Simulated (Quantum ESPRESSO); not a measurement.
# LiF (Fm-3m): phonons against volume, part 2 of 8

Wanted: mode Grüneisen parameters of LiF and a free-energy fit over volumes.

Measurements to reproduce:
- volume expansion coefficient 99.6 1e-6/K and heat capacity C_P per formula unit 42 J/mol/K near room temperature (given in “High-Throughput Prediction of Finite-Temperature Properties using the Quasi-Harmonic Approximation”, 2016, arXiv:1603.06924)
- volume expansion coefficient 106.5 1e-6/K near room temperature (given in “Descriptors for thermal expansion in solids”, 2017, arXiv:1701.03966)

Quantum ESPRESSO 7.5; DFT PBE, scalar-relativistic, plane waves, GBRV ultrasoft pseudopotentials.

So far. Step 2 (Probe on a coarse mesh): The start is under 2.1 GPa at this level and looks like an insulator or semiconductor on this mesh.

**3. Relaxation**

The vibrations must be taken about the equilibrium of this functional, not about the starting cell, so the structure is relaxed.

relax.in

```
&CONTROL
  calculation   = 'vc-relax'
  prefix        = 'x'
  outdir        = './tmp'
  pseudo_dir    = './pseudo'
  tprnfor       = .true.
  tstress       = .true.
  forc_conv_thr = 2.0d-05
  etot_conv_thr = 1.0d-07
  nstep         = 40
/
&SYSTEM
  ibrav       = 0
  nat         = 2
  ntyp        = 2
  ecutwfc     = 45.0
  ecutrho     = 270.0
  occupations = 'fixed'
  nbnd        = 7
/
&ELECTRONS
  conv_thr         = 1.0d-11
  mixing_beta      = 0.7
  electron_maxstep = 100
/
&IONS
/
&CELL
  press_conv_thr = 0.1
/
ATOMIC_SPECIES
 Li      6.9400  Li.upf
 F      18.9984  F.upf
CELL_PARAMETERS angstrom
     0.000000000    2.014000000    2.014000000
     2.014000000    0.000000000    2.014000000
     2.014000000    2.014000000    0.000000000
ATOMIC_POSITIONS crystal
 Li     0.000000000   0.000000000   0.000000000
 F      0.500000000   0.500000000   0.500000000
K_POINTS automatic
 10 10 10 0 0 0
```

Started as:

```
$ OMP_NUM_THREADS=1 mpirun -n 4 pw.x -nk 4 -in relax.in > relax.out
```

What it wrote:

```text
[banner, memory and clock lines left out]
Program PWSCF v.7.5

     Message from routine setup:
     using ibrav=0 with symmetry is DISCOURAGED, use correct ibrav instead

     G-vector sticks info

     bravais-lattice index     =            0
     lattice parameter (alat)  =       5.3824  a.u.
     unit-cell volume          =     110.2567 (a.u.)^3
     number of atoms/cell      =            2
     number of atomic types    =            2
     number of electrons       =        10.00
     number of Kohn-Sham states=            7
     kinetic-energy cutoff     =      45.0000  Ry
     charge density cutoff     =     270.0000  Ry
     scf convergence threshold =      1.0E-11
     mixing beta               =       0.7000
     number of iterations used =            8  plain     mixing
     energy convergence thresh.=      1.0E-07
     force convergence thresh. =      2.0E-05
     press convergence thresh. =      1.0E-01
     Exchange-correlation=  SLA  PW   PBX  PBC
                           (   1   4   3   4   0   0   0)
     nstep                     =           40

     celldm(1)=   5.382367  celldm(2)=   0.000000  celldm(3)=   0.000000
     celldm(4)=   0.000000  celldm(5)=   0.000000  celldm(6)=   0.000000

     crystal axes: (cart. coord. in units of alat)
               a(1) = (   0.000000   0.707107   0.707107 )
               a(2) = (   0.707107   0.000000   0.707107 )
               a(3) = (   0.707107   0.707107   0.000000 )

     reciprocal axes: (cart. coord. in units 2 pi/alat)
               b(1) = ( -0.707107  0.707107  0.707107 )
               b(2) = (  0.707107 -0.707107  0.707107 )
               b(3) = (  0.707107  0.707107 -0.707107 )

     PseudoPot. # 1 for Li read from file:
     ./pseudo/Li.upf
     Pseudo is Ultrasoft, Zval =  3.0
     Using radial grid of  751 points,  5 beta functions with:
                l(1) =   0
                l(2) =   0
                l(3) =   0
                l(4) =   1
                l(5) =   1
     Q(r) pseudized with 10 coefficients,  rinner =    1.150   1.150   1.150

     PseudoPot. # 2 for F  read from file:
     ./pseudo/F.upf
     Pseudo is Ultrasoft, Zval =  7.0
     Using radial grid of  799 points,  4 beta functions with:
                l(1) =   0
                l(2) =   0
                l(3) =   1
                l(4) =   1
     Q(r) pseudized with  8 coefficients,  rinner =    0.950   0.950   0.950

     atomic species   valence    mass     pseudopotential
     Li                3.00     6.94000     Li( 1.00)
     F                 7.00    18.99840     F ( 1.00)

     48 Sym. Ops., with inversion, found

   Cartesian axes

     site n.     atom                  positions (alat units)
         1        Li     tau(   1) = (   0.0000000   0.0000000   0.0000000  )
         2        F      tau(   2) = (   0.7071068   0.7071068   0.7071068  )

     number of k points=    47
                       cart. coord. in units 2pi/alat
        k(    1) = (   0.0000000   0.0000000   0.0000000), wk =   0.0020000
        k(    2) = (   0.0707107   0.0707107  -0.0707107), wk =   0.0160000
        k(    3) = (   0.1414214   0.1414214  -0.1414214), wk =   0.0160000
        k(    4) = (   0.2121320   0.2121320  -0.2121320), wk =   0.0160000
        k(    5) = (   0.2828427   0.2828427  -0.2828427), wk =   0.0160000
        k(    6) = (  -0.3535534  -0.3535534   0.3535534), wk =   0.0080000
        k(    7) = (   0.1414214  -0.0000000   0.0000000), wk =   0.0120000
        k(    8) = (   0.2121320   0.0707107  -0.0707107), wk =   0.0480000
        k(    9) = (   0.2828427   0.1414214  -0.1414214), wk =   0.0480000
        k(   10) = (   0.3535534   0.2121320  -0.2121320), wk =   0.0480000
        k(   11) = (  -0.2828427  -0.4242641   0.4242641), wk =   0.0480000
        k(   12) = (  -0.2121320  -0.3535534   0.3535534), wk =   0.0480000
        k(   13) = (  -0.1414214  -0.2828427   0.2828427), wk =   0.0480000
        k(   14) = (  -0.0707107  -0.2121320   0.2121320), wk =   0.0480000
        k(   15) = (   0.0000000  -0.1414214   0.1414214), wk =   0.0240000
        k(   16) = (   0.2828427  -0.0000000   0.0000000), wk =   0.0120000
[...]
Dense  grid:     8363 G-vectors     FFT dimensions: (  30,  30,  30)

     Smooth grid:     4573 G-vectors     FFT dimensions: (  24,  24,  24)

     Initial potential from superposition of free atoms

     starting charge       9.5493, renormalised to      10.0000
     Starting wfcs are    9 randomized atomic wfcs

     per-process dynamical memory:    12.3 Mb

     Self-consistent Calculation

     iteration #  1     ecut=    45.00 Ry     beta= 0.70
     Davidson diagonalization with overlap
     ethr =  1.00E-02,  avg # of iterations =  3.3

     Threshold (ethr) on eigenvalues was too large:
     Diagonalizing with lowered threshold

     Davidson diagonalization with overlap
     ethr =  2.82E-04,  avg # of iterations =  1.9

     total energy              =     -63.35989714 Ry
     estimated scf accuracy    <       0.03063867 Ry

     iteration #  2     ecut=    45.00 Ry     beta= 0.70
     Davidson diagonalization with overlap
     ethr =  3.06E-04,  avg # of iterations =  2.0

     total energy              =     -63.36240510 Ry
     estimated scf accuracy    <       0.00769034 Ry

     iteration #  3     ecut=    45.00 Ry     beta= 0.70
     Davidson diagonalization with overlap
     ethr =  7.69E-05,  avg # of iterations =  2.1

     total energy              =     -63.36462924 Ry
     estimated scf accuracy    <       0.00123812 Ry

     iteration #  4     ecut=    45.00 Ry     beta= 0.70
     Davidson diagonalization with overlap
     ethr =  1.24E-05,  avg # of iterations =  2.8

     total energy              =     -63.36484641 Ry
     estimated scf accuracy    <       0.00000689 Ry

     iteration #  5     ecut=    45.00 Ry     beta= 0.70
     Davidson diagonalization with overlap
     ethr =  6.89E-08,  avg # of iterations =  4.0

     total energy              =     -63.36485302 Ry
     estimated scf accuracy    <       0.00000313 Ry

     iteration #  6     ecut=    45.00 Ry     beta= 0.70
     Davidson diagonalization with overlap
     ethr =  3.13E-08,  avg # of iterations =  2.0

     total energy              =     -63.36485390 Ry
     estimated scf accuracy    <       0.00000020 Ry

     iteration #  7     ecut=    45.00 Ry     beta= 0.70
     Davidson diagonalization with overlap
     ethr =  2.04E-09,  avg # of iterations =  2.0

     total energy              =     -63.36485394 Ry
     estimated scf accuracy    <          1.8E-09 Ry

     iteration #  8     ecut=    45.00 Ry     beta= 0.70
[...]
l(3) =   1
                l(4) =   1
     Q(r) pseudized with  8 coefficients,  rinner =    0.950   0.950   0.950

     atomic species   valence    mass     pseudopotential
     Li                3.00     6.94000     Li( 1.00)
     F                 7.00    18.99840     F ( 1.00)

     48 Sym. Ops., with inversion, found

   Cartesian axes

     site n.     atom                  positions (alat units)
         1        Li     tau(   1) = (  -0.0000000  -0.0000000   0.0000000  )
         2        F      tau(   2) = (   0.7137007   0.7137007   0.7137007  )

     number of k points=    47
                       cart. coord. in units 2pi/alat
[...]
k(   40) = (   0.0000000  -0.2802295   0.4203443), wk =   0.0480000
        k(   41) = (  -0.1401148  -0.5604590   0.7005738), wk =   0.0480000
        k(   42) = (  -0.0700574  -0.4904016   0.6305164), wk =   0.0960000
        k(   43) = (   0.0000000  -0.4203443   0.5604590), wk =   0.0480000
        k(   44) = (  -0.7005738   0.1401148   0.0000000), wk =   0.0240000
        k(   45) = (  -0.1401148  -0.4203443   0.7005738), wk =   0.0480000
        k(   46) = (  -0.0700574  -0.3502869   0.6305164), wk =   0.0480000
        k(   47) = (  -0.7005738   0.2802295   0.0000000), wk =   0.0240000

     Dense  grid:     8441 G-vectors     FFT dimensions: (  30,  30,  30)

     Smooth grid:     4645 G-vectors     FFT dimensions: (  24,  24,  24)

     Initial potential from superposition of free atoms

     starting charge       9.5493, renormalised to      10.0000
     Starting wfcs are    9 randomized atomic wfcs

     per-process dynamical memory:    12.9 Mb

     Self-consistent Calculation

[...]
c_bands:  1 eigenvalues not converged
[...]
total energy              =     -63.36505294 Ry
[...]
iteration #  5     ecut=    45.00 Ry     beta= 0.70
     Davidson diagonalization with overlap
     ethr =  1.37E-07,  avg # of iterations =  3.3

     total energy              =     -63.36506376 Ry
     estimated scf accuracy    <       0.00000753 Ry

     iteration #  6     ecut=    45.00 Ry     beta= 0.70
     Davidson diagonalization with overlap
     ethr =  7.53E-08,  avg # of iterations =  2.0

     total energy              =     -63.36506580 Ry
     estimated scf accuracy    <       0.00000041 Ry

     iteration #  7     ecut=    45.00 Ry     beta= 0.70
     Davidson diagonalization with overlap
     ethr =  4.05E-09,  avg # of iterations =  2.0

     total energy              =     -63.36506588 Ry
     estimated scf accuracy    <          5.6E-09 Ry

     iteration #  8     ecut=    45.00 Ry     beta= 0.70
     Davidson diagonalization with overlap
     ethr =  5.55E-11,  avg # of iterations =  2.8

     total energy              =     -63.36506588 Ry
     estimated scf accuracy    <          6.0E-10 Ry

     iteration #  9     ecut=    45.00 Ry     beta= 0.70
     Davidson diagonalization with overlap
     ethr =  6.02E-12,  avg # of iterations =  2.2

     total energy              =     -63.36506588 Ry
     estimated scf accuracy    <          1.8E-11 Ry

     iteration # 10     ecut=    45.00 Ry     beta= 0.70
     Davidson diagonalization with overlap
     ethr =  1.78E-13,  avg # of iterations =  2.5

     total energy              =     -63.36506588 Ry
     estimated scf accuracy    <          2.3E-12 Ry

     iteration # 11     ecut=    45.00 Ry     beta= 0.70
     Davidson diagonalization with overlap
     ethr =  1.00E-13,  avg # of iterations =  1.8

     total energy              =     -63.36506588 Ry
     estimated scf accuracy    <          2.9E-13 Ry

     iteration # 12     ecut=    45.00 Ry     beta= 0.70
     Davidson diagonalization with overlap
     ethr =  1.00E-13,  avg # of iterations =  1.0

     End of self-consistent calculation

          k = 0.0000 0.0000 0.0000 (   561 PWs)   bands (ev):

[...]
k = 0.1401-0.0000-0.0000 (   569 PWs)   bands (ev):

[...]
k = 0.2102 0.0701-0.0701 (   569 PWs)   bands (ev):

[...]
k = 0.2802 0.1401-0.1401 (   578 PWs)   bands (ev):

[...]
k = 0.3503 0.2102-0.2102 (   588 PWs)   bands (ev):

[...]
k = 0.0000-0.1401 0.1401 (   574 PWs)   bands (ev):

[...]
k = 0.2802-0.0000-0.0000 (   572 PWs)   bands (ev):

[...]
k = 0.3503 0.0701-0.0701 (   578 PWs)   bands (ev):

[...]
k = 0.4203 0.1401-0.1401 (   579 PWs)   bands (ev):

[...]
k = 0.0000-0.2802 0.2802 (   572 PWs)   bands (ev):

[...]
k = 0.4203 0.0000 0.0000 (   576 PWs)   bands (ev):

[...]
k = 0.4904 0.0701-0.0701 (   579 PWs)   bands (ev):

[...]
k = 0.0000-0.4203 0.4203 (   580 PWs)   bands (ev):

[...]
k = 0.5605-0.0000-0.0000 (   576 PWs)   bands (ev):

[...]
k = 0.0000-0.5605 0.5605 (   586 PWs)   bands (ev):

[...]
k = 0.2802 0.1401-0.0000 (   572 PWs)   bands (ev):

[...]
k = 0.3503 0.2102-0.0701 (   579 PWs)   bands (ev):

[...]
k =-0.2102-0.3503 0.4904 (   584 PWs)   bands (ev):

[...]
k = 0.4203 0.1401 0.0000 (   577 PWs)   bands (ev):

[...]
k =-0.2102-0.4904 0.6305 (   576 PWs)   bands (ev):

[...]
k =-0.1401-0.4203 0.5605 (   573 PWs)   bands (ev):

[...]
k =-0.0701-0.3503 0.4904 (   573 PWs)   bands (ev):

[...]
k = 0.0000-0.2802 0.4203 (   578 PWs)   bands (ev):

   -40.2336 -18.7902  -1.2343  -0.5924   0.3075  12.7922  16.2816

          k =-0.1401-0.5605 0.7006 (   583 PWs)   bands (ev):

   -40.2256 -18.6665  -1.8249  -0.4176  -0.1381  14.2820  16.6432

          k =-0.0701-0.4904 0.6305 (   576 PWs)   bands (ev):

   -40.2214 -18.6255  -1.7987  -0.7471  -0.1221  14.8581  15.8731

          k = 0.0000-0.4203 0.5605 (   577 PWs)   bands (ev):

   -40.2216 -18.6417  -1.4856  -1.0823  -0.0021  14.6387  15.4214

          k =-0.7006 0.1401 0.0000 (   578 PWs)   bands (ev):

   -40.2203 -18.5961  -2.0721  -0.5158  -0.2415  15.2268  16.4006

          k =-0.1401-0.4203 0.7006 (   575 PWs)   bands (ev):

   -40.2235 -18.6628  -1.5094  -0.9158  -0.0067  14.3042  15.8374

          k =-0.0701-0.3503 0.6305 (   580 PWs)   bands (ev):

   -40.2210 -18.6338  -1.3960  -1.1913  -0.0509  14.7912  15.5982

          k =-0.7006 0.2802 0.0000 (   582 PWs)   bands (ev):

   -40.2198 -18.6096  -1.6283  -1.0363  -0.1365  15.3481  15.6990

     highest occupied, lowest unoccupied level (ev):     0.6511    9.4749

!    total energy              =     -63.36506588 Ry
     estimated scf accuracy    <          1.0E-15 Ry

     The total energy is the sum of the following terms:
     one-electron contribution =     -27.59996977 Ry
     hartree contribution      =      17.72878107 Ry
     xc contribution           =     -12.92392397 Ry
     ewald contribution        =     -40.56995320 Ry

     convergence has been achieved in  12 iterations

     Forces acting on atoms (cartesian axes, Ry/au):

     atom    1 type  1   force =    -0.00000000    0.00000000   -0.00000000
     atom    2 type  2   force =     0.00000000    0.00000000   -0.00000000

     Total force =     0.000000     Total SCF correction =     0.000000

     Computing stress (Cartesian axis) and pressure

          total   stress  (Ry/bohr**3)                   (kbar)     P=        0.16
   0.00000107  -0.00000000   0.00000000            0.16       -0.00        0.00
   0.00000000   0.00000107   0.00000000            0.00        0.16        0.00
   0.00000000   0.00000000   0.00000107            0.00        0.00        0.16

     XML data file, charge density, pseudopotentials, collected wavefunctions
```

Wall time 6 s (4 MPI ranks of Arm Neoverse V1, shared host); 24 s of CPU time.

The steps of the relaxation:

```tsv
step	energy less that of the first step (eV)	largest force (eV/Å)	volume (Å³)
1	0.0000	0.0000	16.34
2	-0.0017	0.0000	16.51
3	-0.0027	0.0000	16.69
4	-0.0028	0.0000	16.80
5	-0.0028	0.0000	16.80
6	-0.0029	0.0000	16.80
```

```tsv
conventional cell, symmetrised	before	after	change
a (Å)	4.028	4.066	+0.9 %
b (Å)	4.028	4.066	+0.9 %
c (Å)	4.028	4.066	+0.9 %
volume (Å³/atom)	8.17	8.40	+2.8 %
```

Final coordinates:

```
Li F
1.0
     0.00000    2.03278    2.03278
     2.03278    0.00000    2.03278
     2.03278    2.03278    0.00000
Li F
1 1
Direct
  0.00000 0.00000 0.00000
  0.50000 0.50000 0.50000
```

This step gave:

```yaml
volume_per_atom: 8.400 Å³
pressure: 0.016 GPa
gap_on_the_k_mesh: 8.824 eV
```

After the last step pw.x solved the final cell once more on a basis chosen for it, which moves the energy without moving the atoms.

[end of part 2 of 8]

[Logs are printed without paths, hosts, clocks, repeated set-up lines and the standing remarks that a program may print on its own settings, such as how far it seeks lower states.]

[Hosts, paths, dates, database ids (printed as entryN), source tags and the programs' standing remarks are cut or masked in the printed files.]

[A step with changed settings may run another functional than the one named; its input shows which.]

[Of the runs on displaced cells, only some may be shown.]
